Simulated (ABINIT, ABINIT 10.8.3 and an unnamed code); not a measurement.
# Excitons of CuI (Marshite) on ever denser meshes

Aim: follow the lowest exciton of CuI (Marshite) as the mesh is refined.

Calculated with ABINIT 10.8.3 and the unnamed code; PBE and many-body steps on it, plane waves.

The database entry behind the starting cell differs from later determinations by our own check (about 0.15 % long (mineral sample)), so it need not match the best structure at ambient conditions.

In doubt: a PseudoDojo file used here is known to give poor structures and forces, which bears on pressures, cells, forces and phonons.

**1. Set-up**

Symmetry: F-43m, No. 216, cubic system. Conventional cell: a = 6.063 Å, b = 6.063 Å, c = 6.063 Å, α = 90.00°, β = 90.00°, γ = 90.00°. Nearest to Cu lie 4 I at 2.63 Å. Nearest to I lie 4 Cu at 2.63 Å. Farther neighbours and most contacts between anions are not listed.

The cell and positions come from the Crystallography Open Database and are kept as given unless a step says otherwise. Spin-orbit coupling is left out unless a step names it.

**2. Empty states on the mesh, 4×4×4 mesh, 239 bands**

This step: ABINIT 10.8.3; DFT, PBE, plane waves, norm-conserving pseudopotentials.

The sums over transitions need many empty states on a uniform mesh; this step solves for them.

Contents of run.abi:

```
acell 3*1.0 Angstrom
rprim 
  0.000000000000 3.031500000000 3.031500000000
  3.031500000000 -0.000000000000 3.031500000000
  3.031500000000 3.031500000000 0.000000000000
ntypat 2
znucl 29 53
natom 2
typat 1 2
xred 
  0.250000000000 0.250000000000 0.250000000000
  0.000000000000 0.000000000000 0.000000000000
pp_dirpath "pseudos"
pseudos "Cu.upf, I.upf"
ecut 42
ngkpt 4 4 4
nshiftk 1
shiftk 0 0 0
kptopt 1
chksymbreak 0
irdden 1
istwfk *1
nband 239
prtvol 0
optdriver 6
gwr_task "HDIAGO"
paral_kgb 0
occopt 1
indata_prefix "in"
outdata_prefix "out"
tmpdata_prefix "tmp"
```

Started as:

```bash
OMP_NUM_THREADS=1 mpirun -n 4 abinit run.abi > log
```

The log of the run:

```text
.Version 10.8.3 of ABINIT. v10.8.2 released Aug 2026.

 Symmetries : space group F-4 3 m (#216); Bravais cF (face-center cubic)
[... echo of the input left out ...]
== DATASET  1 ==================================================================
-   mpi_nproc: 4, omp_nthreads: 1 (-1 if OMP is not activated)

--- !DatasetInfo
iteration_state: {dtset: 1, }
dimensions: {natom: 2, nkpt: 8, mband: 239, nsppol: 1, nspinor: 1, nspden: 1, mpw: 4916, }
cutoff_energies: {ecut:  42.0, pawecutdg:  -1.0, }
[...]
Direct band gap semiconductor
 Fundamental gap:     1.093 (eV)
   VBM:     3.896 (eV) at k: [ 0.0000E+00,  0.0000E+00,  0.0000E+00]
   CBM:     4.989 (eV) at k: [ 0.0000E+00,  0.0000E+00,  0.0000E+00]
 Direct gap:         1.093 (eV) at k: [ 0.0000E+00,  0.0000E+00,  0.0000E+00]

== END DATASET(S) ==============================================================
================================================================================

 -outvars: echo values of variables after computation  --------
           etotal      0.0000000000E+00
            nband         239
             nkpt           8
          spgroup         216
 [... the other variables as echoed above ...]

 Calculation completed.
```

The job ended after 2.6 min (4 MPI ranks of Arm Neoverse V1, shared host; peak memory 5.4 GiB; 10 min of CPU time).

Numbers from this step:

| Quantity | Value |
| --- | --- |
| gap | 1.093 eV |
| k of the valence top | 0, 0, 0 |
| k of the conduction bottom | 0, 0, 0 |
| least direct gap | 1.093 eV |
| k points computed | 8 |
| lowest point of the top converged band, above the valence top | 133.6907 eV |

On this mesh the gap is 1.093 eV.

The density comes from a self-consistent run that is not shown.

**3. Screening, 4×4×4 mesh, 231 bands, screening to 209.5 eV**

The RPA dielectric matrix is built and inverted for each q.

This step: RPA screening on PBE, plane waves, norm-conserving pseudopotentials.

Changes to run.abi since step 2:

```diff
@@ -20,10 +20,11 @@
 chksymbreak 0
-irdden 1
 istwfk *1
-nband 239
-prtvol 0
-optdriver 6
-gwr_task "HDIAGO"
-paral_kgb 0
 occopt 1
+irdwfk 1
+optdriver 3
+nband 231
+ecuteps 7.7
+inclvkb 2
+awtr 1
+symchi 1
 indata_prefix "in"
```

The log of the run:

```text
.Version 10.8.3 of ABINIT. v10.8.2 released Aug 2026.

 Symmetries : space group F-4 3 m (#216); Bravais cF (face-center cubic)
[... echo of the input left out ...]
== DATASET  1 ==================================================================
-   mpi_nproc: 4, omp_nthreads: 1 (-1 if OMP is not activated)

--- !DatasetInfo
iteration_state: {dtset: 1, }
dimensions: {natom: 2, nkpt: 8, mband: 231, nsppol: 1, nspinor: 1, nspden: 1, mpw: 4916, }
cutoff_energies: {ecut:  42.0, pawecutdg:  -1.0, }
[...]
--------------------------------------------------------------------------------
[... chi0 elements left out ...]
 For q-point:  0.000010 0.000020 0.000030
  dielectric constant =  10.2233
  dielectric constant without local fields =  10.9015

  Average fulfillment of the sum rule on Im[epsilon] for q-point    1 :     68.04  [%]
[... wings left out ...]
  q-point number  2        q = ( 0.250000, 0.000000, 0.000000) [r.l.u.]
--------------------------------------------------------------------------------
[... chi0 elements left out ...]
  Average fulfillment of the sum rule on Im[epsilon] for q-point    2 :     75.76  [%]

 [... 6 further q-points ...]
```

Wall time 2.6 min (4 MPI ranks); peak memory 2.1 GiB; 10 min of CPU time.

This step gave:

```yaml
eps_infinity_with_local_fields_on_this_mesh_along_the_program_s_q_direction: 10.22
the_same_without_local_fields: 10.90
plasma_frequency: 25.37 eV
plane_waves_in_the_screening_matrix: 387
```

Local fields lower ε∞ by 6 %.

**4. Self-energy, 4×4×4 mesh, 231 bands, screening to 209.5 eV**

The self-energy is evaluated for the states that the input lists, and the levels follow from it, in one-shot runs by the linearised quasiparticle equation.

This step: G0W0 on PBE, plane waves, norm-conserving pseudopotentials.

Changes to run.abi since step 3:

```diff
@@ -23,8 +23,15 @@
 irdwfk 1
-optdriver 3
+optdriver 4
 nband 231
+gwcalctyp 0
+ecutsigx 42
+symsigma 1
+nkptgw 1
+kptgw 
+  0.0000000000 0.0000000000 0.0000000000
+bdgw 
+  11 17
 ecuteps 7.7
-inclvkb 2
-awtr 1
-symchi 1
+irdscr 1
+ppmodel 1
 indata_prefix "in"
```

The log of the run:

```text
.Version 10.8.3 of ABINIT. v10.8.2 released Aug 2026.

 Symmetries : space group F-4 3 m (#216); Bravais cF (face-center cubic)
[... echo of the input left out ...]
== DATASET  1 ==================================================================
-   mpi_nproc: 4, omp_nthreads: 1 (-1 if OMP is not activated)

--- !DatasetInfo
iteration_state: {dtset: 1, }
dimensions: {natom: 2, nkpt: 8, mband: 231, nsppol: 1, nspinor: 1, nspden: 1, mpw: 4916, }
cutoff_energies: {ecut:  42.0, pawecutdg:  -1.0, }
[...]
15   8.755  -9.970  -5.573  -4.225   0.804  -0.244  -9.832   0.138   8.893
       16   8.755  -9.970  -5.573  -4.225   0.804  -0.244  -9.832   0.138   8.893
       17   8.755  -9.970  -5.573  -4.225   0.804  -0.244  -9.832   0.138   8.893

== END DATASET(S) ==============================================================
================================================================================

 -outvars: echo values of variables after computation  --------
           etotal      0.0000000000E+00
            nband         231
             nkpt           8
          spgroup         216
 [... the other variables as echoed above ...]

 Calculation completed.
```

It took 27 s on 4 MPI ranks; peak memory 2.1 GiB.

This step gave:

* G0W0 gap on the points computed: 1.573 eV
* starting gap on the mesh: 1.093 eV
* k of the valence top: 0, 0, 0
* k of the conduction bottom: 0, 0, 0
* least direct G0W0 gap on the computed points: 1.573 eV

The gap on the mesh goes from 1.09 eV to 1.57 eV, a correction of +0.48 eV.

The gap opens by 0.480 eV; the next steps shift the empty bands rigidly by 0.480 eV.

**5. Excitons**

Light makes an electron and a hole together. The Bethe-Salpeter equation adds their screened attraction and their exchange, in a window of bands around the gap.

This step: Bethe-Salpeter equation on PBE with a scissors shift, plane waves, norm-conserving pseudopotentials.

Changes to run.abi since step 4:

```diff
@@ -23,15 +23,17 @@
 irdwfk 1
-optdriver 4
-nband 231
-gwcalctyp 0
-ecutsigx 42
-symsigma 1
-nkptgw 1
-kptgw 
-  0.0000000000 0.0000000000 0.0000000000
-bdgw 
-  11 17
-ecuteps 7.7
+optdriver 99
+bs_calctype 1
+mbpt_sciss 0.480 eV
+bs_loband 6
+nband 17
+bs_exchange_term 1
+bs_coulomb_term 11
+bs_coupling 0
+bs_algorithm 1
+bs_freq_mesh 0 8 0.05 eV
+zcut 0.15 eV
+ecuteps 4
+ecutwfn 21
+inclvkb 2
 irdscr 1
-ppmodel 1
 indata_prefix "in"
```

The log of the run:

```text
.Version 10.8.3 of ABINIT. v10.8.2 released Aug 2026.

 Symmetries : space group F-4 3 m (#216); Bravais cF (face-center cubic)
[... echo of the input left out ...]
== DATASET  1 ==================================================================
-   mpi_nproc: 4, omp_nthreads: 1 (-1 if OMP is not activated)

--- !DatasetInfo
iteration_state: {dtset: 1, }
dimensions: {natom: 2, nkpt: 8, mband: 17, nsppol: 1, nspinor: 1, nspden: 1, mpw: 1759, }
cutoff_energies: {ecut:  21.0, pawecutdg:  -1.0, }
electrons: {nelect:   2.60000000E+01, charge:   0.00000000E+00, occopt:   1.00000000E+00, tsmear:   1.00000000E-02, }

 Exciton: Calculation of dielectric properties by solving the Bethe-Salpeter equation
 in frequency domain and reciprocal space on a transitions basis set.
 Based on a program developed by L. Reining, V. Olevano, F. Sottile,
 S. Albrecht, and G. Onida. Incorporated in ABINIT by M. Giantomassi.

.Using double precision arithmetic ; gwpc =  8

[... cell and pseudopotentials left out ...]
--------------------------------------------------------------------------------

 ==== K-mesh for the wavefunctions ====
 Number of points in the irreducible wedge :     8
[... list of points left out ...]
 Together with 24 symmetry operations and time-reversal symmetry
 yields    64 points in the full Brillouin Zone.

 ==== Q-mesh for the screening function ====
 Number of points in the irreducible wedge :     8
[... list of points left out ...]
 Together with 24 symmetry operations and time-reversal symmetry
 yields    64 points in the full Brillouin Zone.

 vcoul_init : cutoff-mode = AUXILIARY_FUNCTION
 q-points for optical limit:   1
     1)      0.000010    0.000020    0.000030
 setmesh: FFT mesh size selected  =    24x   24x   24
          total number of points  =        13824

 ==== Fundamental parameters for the solution of the Bethe-Salpeter equation: ====
 Algorithm: Direct diagonalization.
 Dimension of the v, W matrices,  npweps  = 137
 Cutoff for the wavefunctions,    npwwfn  = 1759
 Number of k-points in the IBZ,   nkibz   = 8
 Highest empty band included,     nband   = 17
 === Spin UP ===
 Number of resonant transitions          2048
 Lowest occupied state                   6
 Highest occupied state                  13
 Lowest unoccupied state                 14
 Highest unoccupied state                17
 Minimum frequency [eV]           Emin    =   0.00
 Maximum frequency [eV]           Emax    =   8.00
 Frequency step [eV]              dE      =   0.05
 Lorentzian broadening [eV]       eta     =   0.15
 RPA L0 with KS energies and KS wavefunctions
 Scissors operator energy [eV] =          0.48
 Local fields effects (v term) included
 Excitonic effects (W term) included
 Full W_GG' included
 W is read from an external SCR file
 Resonant-only calculation (Hermitian case)

 Calculating epsilon_Macro(q-->0,w), along the following directions:
 q = (  1.052800  0.000000  0.000000) [r.l.u.]
 q = (  0.000000  1.052800  0.000000) [r.l.u.]
 q = (  0.000000  0.000000  1.052800) [r.l.u.]
 q = (  0.000000  0.911752  0.911752) [r.l.u.]
 q = (  0.911752  0.000000  0.911752) [r.l.u.]
 q = (  0.911752  0.911752  0.000000) [r.l.u.]
 Number of electrons calculated from density =   25.9001; Expected =   26.0000
 average of density, n =  0.068881
 r_s =    1.5133
 omega_plasma =   25.3167 [eV]

. Writing resonant excitonic Hamiltonian on file out_BSR; file size=   0.03 [Gb].
 Direct diagonalization of the resonant excitonic Hamiltonian, Matrix size= 2048
. Using LAPACK sequential version.
 Excitonic eigenvalues in eV up to n=   32
   1.30356   1.30441   1.30480   2.66528   2.67931   2.67946   2.80628   2.80644
   2.80674   2.81767   2.81814   2.83351   2.83362   2.83812   2.83851   2.83886
   2.84985   2.84999   2.85024   3.04662   3.04670   3.05681   3.05708   3.05745
   3.06094   3.06115   3.06315   3.12818   3.12832   3.61277   3.61498   3.63219

 First excitonic eigenvalue=    1.30 [eV]
 Last  excitonic eigenvalue=   15.68 [eV]

 GW  direct gap       1.57  0.00 [eV]
 EXC direct gap       1.30  0.00 [eV]
 EXC binding energy   0.27  0.00 [eV]

 Excitonic eigenvalues up to the GW energy gap [eV]
  1 (  1.30  0.00)
  2 (  1.30  0.00)
  3 (  1.30  0.00)

 Macroscopic dielectric function:
 omega [eV] <KS_RPA_nlf>  <GW_RPA_nlf>  <BSE>
   0.0000  10.3725   0.0000   8.7945   0.0000  10.3498   0.0000
   0.0500  10.3796   0.0461   8.7973   0.0177  10.3555   0.0359
   0.1000  10.4013   0.0932   8.8059   0.0355  10.3727   0.0722
   0.1500  10.4378   0.1423   8.8203   0.0536  10.4016   0.1097
   0.2000  10.4898   0.1945   8.8406   0.0724  10.4426   0.1489
   0.2500  10.5584   0.2514   8.8671   0.0918  10.4962   0.1904
   0.3000  10.6450   0.3144   8.9000   0.1122  10.5633   0.2350
   0.3500  10.7514   0.3857   8.9395   0.1338  10.6449   0.2837
   0.4000  10.8799   0.4679   8.9862   0.1569  10.7423   0.3376
   0.4500  11.0335   0.5648   9.0406   0.1819  10.8570   0.3981

 Writing KS-RPA macroscopic dielectric function without local fields to file: out_RPA_NLF_MDF
 Writing GW-RPA macroscopic dielectric function without local fields to file: out_GW_NLF_MDF
 Writing EXC Macroscopic dielectric function to file: out_EXC_MDF

== END DATASET(S) ==============================================================
================================================================================

 -outvars: echo values of variables after computation  --------
           etotal      0.0000000000E+00
            nband          17
             nkpt           8
          spgroup         216
 [... the other variables as echoed above ...]

 Calculation completed.
```

The job ended after 2.5 min (4 MPI ranks; peak memory 0.45 GiB; 9.8 min of CPU time).

Numbers from this step:

- direct gap of the transition levels: 1.573 eV
- transitions in the window: 2048
- first strong exciton (over a fiftieth of the strongest listed): 1.304 eV
- lowest state: 1.304 eV
- binding of the lowest state below the direct gap: 0.2694 eV
- Coulomb term of one mesh cell: 0.2618 eV

The binding is 1.0 times the screened Coulomb term of one mesh cell (0.26 eV), so it is not shown settled.

The lowest state lies at 1.304 eV, 0.269 eV under the direct gap.

Lines within 3 meV are set at the lowest of them, and the highest group, which the list may cut short, is left out. Exciton lines, with heights relative to the strongest:

| position (eV) | lines merged | oscillator strength, relative |
| --- | --- | --- |
| 1.304 | 3 | 100 |
| 2.665 | 1 | 34 |
| 2.679 | 2 | 62 |
| 2.806 | 3 | 0.0 |
| 2.818 | 2 | 0.2 |
| 2.833 | 2 | 0.0 |

The ε₂ has structure finer than the step of the table below, so its rows give means over 0.25 eV, whole bins alone (the curve runs from 0 to 7.95 eV). Peaks (eV: height): BSE 1.300: 15.4, 2.700: 14.8, 4.250: 11.2, 5.900: 13.8, 7.100: 9.97; no electron-hole interaction 1.550: 11.9, 3.100: 12.2, 4.750: 16.2, 6.300: 15.9, 7.350: 14.7; Kohn-Sham, no shift 1.100: 12.1, 2.600: 12.3, 4.250: 16.3, 5.800: 15.7, 6.900: 14.6.

Mean over the three Cartesian directions of q; broadening 0.15 eV; transition window only. Limits: finite bands, cutoff and mesh; d shell near the gap, gap tends to lie low; no spin-orbit coupling; exciton not shown settled in the k mesh. ε₂ against photon energy; means over each step:

| photon energy (eV) | BSE | no electron-hole interaction | Kohn-Sham, no shift |
| --- | --- | --- | --- |
| 0.25 | 0.195 | 0.0930 | 0.259 |
| 0.50 | 0.482 | 0.213 | 0.716 |
| 0.75 | 1.11 | 0.412 | 2.18 |
| 1.00 | 3.44 | 0.864 | 8.50 |
| 1.25 | 11.9 | 2.49 | 6.50 |
| 1.50 | 6.69 | 9.09 | 1.85 |
| 1.75 | 2.12 | 5.89 | 1.09 |
| 2.00 | 1.53 | 1.76 | 1.22 |
| 2.25 | 2.32 | 1.11 | 2.47 |
| 2.50 | 7.51 | 1.29 | 8.43 |
| 2.75 | 11.6 | 2.71 | 9.20 |
| 3.00 | 4.65 | 9.03 | 3.88 |
| 3.25 | 2.42 | 8.78 | 1.92 |
| 3.50 | 2.30 | 3.57 | 2.11 |
| 3.75 | 3.47 | 1.90 | 3.25 |
| 4.00 | 7.45 | 2.16 | 9.65 |
| 4.25 | 10.9 | 3.50 | 15.0 |
| 4.50 | 8.95 | 10.4 | 7.71 |
| 4.75 | 6.29 | 14.8 | 5.22 |
| 5.00 | 6.16 | 7.19 | 3.82 |
| 5.25 | 3.87 | 5.22 | 2.67 |
| 5.50 | 3.39 | 3.65 | 4.53 |
| 5.75 | 8.23 | 2.69 | 12.9 |
| 6.00 | 11.3 | 4.94 | 10.6 |
| 6.25 | 5.58 | 13.4 | 5.84 |
| 6.50 | 5.04 | 10.0 | 6.15 |
| 6.75 | 6.97 | 5.68 | 10.8 |
| 7.00 | 9.15 | 6.35 | 12.0 |
| 7.25 | 7.21 | 11.4 | 5.62 |
| 7.50 | 3.21 | 11.5 | 3.18 |
| 7.75 | 2.03 | 5.25 | 2.63 |

**6. Triplet (no exchange term)**

Changes to run.abi since step 5:

```diff
@@ -26,5 +26,5 @@
 mbpt_sciss 0.480 eV
-bs_loband 6
-nband 17
-bs_exchange_term 1
+bs_loband 9
+nband 15
+bs_exchange_term 0
 bs_coulomb_term 11
@@ -32,3 +32,3 @@
 bs_algorithm 1
-bs_freq_mesh 0 8 0.05 eV
+bs_freq_mesh 0 6 0.05 eV
 zcut 0.15 eV
```

The log of the run:

```text
.Version 10.8.3 of ABINIT. v10.8.2 released Aug 2026.

 Symmetries : space group F-4 3 m (#216); Bravais cF (face-center cubic)
[... echo of the input left out ...]
== DATASET  1 ==================================================================
-   mpi_nproc: 4, omp_nthreads: 1 (-1 if OMP is not activated)

--- !DatasetInfo
iteration_state: {dtset: 1, }
dimensions: {natom: 2, nkpt: 8, mband: 15, nsppol: 1, nspinor: 1, nspden: 1, mpw: 1759, }
cutoff_energies: {ecut:  21.0, pawecutdg:  -1.0, }
electrons: {nelect:   2.60000000E+01, charge:   0.00000000E+00, occopt:   1.00000000E+00, tsmear:   1.00000000E-02, }

 Exciton: Calculation of dielectric properties by solving the Bethe-Salpeter equation
 in frequency domain and reciprocal space on a transitions basis set.
 Based on a program developed by L. Reining, V. Olevano, F. Sottile,
 S. Albrecht, and G. Onida. Incorporated in ABINIT by M. Giantomassi.

.Using double precision arithmetic ; gwpc =  8

[... cell and pseudopotentials left out ...]
--------------------------------------------------------------------------------

 ==== K-mesh for the wavefunctions ====
 Number of points in the irreducible wedge :     8
[... list of points left out ...]
 Together with 24 symmetry operations and time-reversal symmetry
 yields    64 points in the full Brillouin Zone.

 ==== Q-mesh for the screening function ====
 Number of points in the irreducible wedge :     8
[... list of points left out ...]
 Together with 24 symmetry operations and time-reversal symmetry
 yields    64 points in the full Brillouin Zone.

 vcoul_init : cutoff-mode = AUXILIARY_FUNCTION
 q-points for optical limit:   1
     1)      0.000010    0.000020    0.000030
 setmesh: FFT mesh size selected  =    24x   24x   24
[...]
q = (  0.911752  0.911752  0.000000) [r.l.u.]
 Number of electrons calculated from density =   25.9001; Expected =   26.0000
 average of density, n =  0.068881
 r_s =    1.5133
 omega_plasma =   25.3167 [eV]

. Writing resonant excitonic Hamiltonian on file out_BSR; file size=   0.00 [Gb].
 Direct diagonalization of the resonant excitonic Hamiltonian, Matrix size= 640
. Using LAPACK sequential version.
 Excitonic eigenvalues in eV up to n=   32
   1.29207   1.29296   1.29333   2.61898   2.63561   2.63615   2.78469   2.78509
   2.80888   2.81628   2.81662   2.83322   2.83338   2.83877   2.83903   2.83937
   2.84741   2.84758   2.84779   3.03725   3.03732   3.04407   3.04448   3.04996
   3.05952   3.05969   3.06374   3.11748   3.11754   3.57674   3.57924   3.60058

 First excitonic eigenvalue=    1.29 [eV]
 Last  excitonic eigenvalue=    7.54 [eV]

 GW  direct gap       1.57  0.00 [eV]
 EXC direct gap       1.29  0.00 [eV]
 EXC binding energy   0.28  0.00 [eV]

 Excitonic eigenvalues up to the GW energy gap [eV]
  1 (  1.29  0.00)
  2 (  1.29  0.00)
  3 (  1.29  0.00)

 Macroscopic dielectric function:
 omega [eV] <KS_RPA_nlf>  <GW_RPA_nlf>  <BSE>
   0.0000   8.0862   0.0000   6.6560   0.0000   8.0622   0.0000
   0.0500   8.0933   0.0453   6.6588   0.0171   8.0678   0.0354
   0.1000   8.1145   0.0917   6.6671   0.0343   8.0848   0.0714
[...]
0.4000   8.5857   0.4619   6.8414   0.1521   8.4501   0.3356
   0.4500   8.7372   0.5580   6.8940   0.1764   8.5639   0.3964

 Writing KS-RPA macroscopic dielectric function without local fields to file: out_RPA_NLF_MDF
 Writing GW-RPA macroscopic dielectric function without local fields to file: out_GW_NLF_MDF
 Writing EXC Macroscopic dielectric function to file: out_EXC_MDF

== END DATASET(S) ==============================================================
================================================================================

 -outvars: echo values of variables after computation  --------
           etotal      0.0000000000E+00
            nband          15
             nkpt           8
          spgroup         216
 [... the other variables as echoed above ...]

 Calculation completed.
```

Elapsed: 15 s, on 4 MPI ranks; peak memory 0.35 GiB.

The lowest triplet lies at 1.292 eV; without spin-orbit coupling triplets are dark, so no spectrum is read.

(Part 1 of 3 ends here.)

[Paths, hosts, dates, memory and timing lines, banners, echoed tables and standing remarks are left out of the program output.]

[Logs are printed without paths, hosts, clocks, repeated set-up lines and the standing remarks that a program may print on its own settings, such as how far it seeks lower states.]

[Runs of the session that timed out or met a known fault of the program may be left out.]

[Hosts, paths, dates, database ids (printed as entryN), source tags and the programs' standing remarks are cut or masked in the printed files.]

[G0W0 gaps are taken among the corrected bands and points alone; a level outside them can change the order at an edge.]

[Where the unnamed code stands beside ABINIT at settings called matched, ABINIT's density can come from a denser mesh and the files from another edition; pairs whose starting gaps differed by over 0.03 eV were left out, so agreement reads better than it is.]
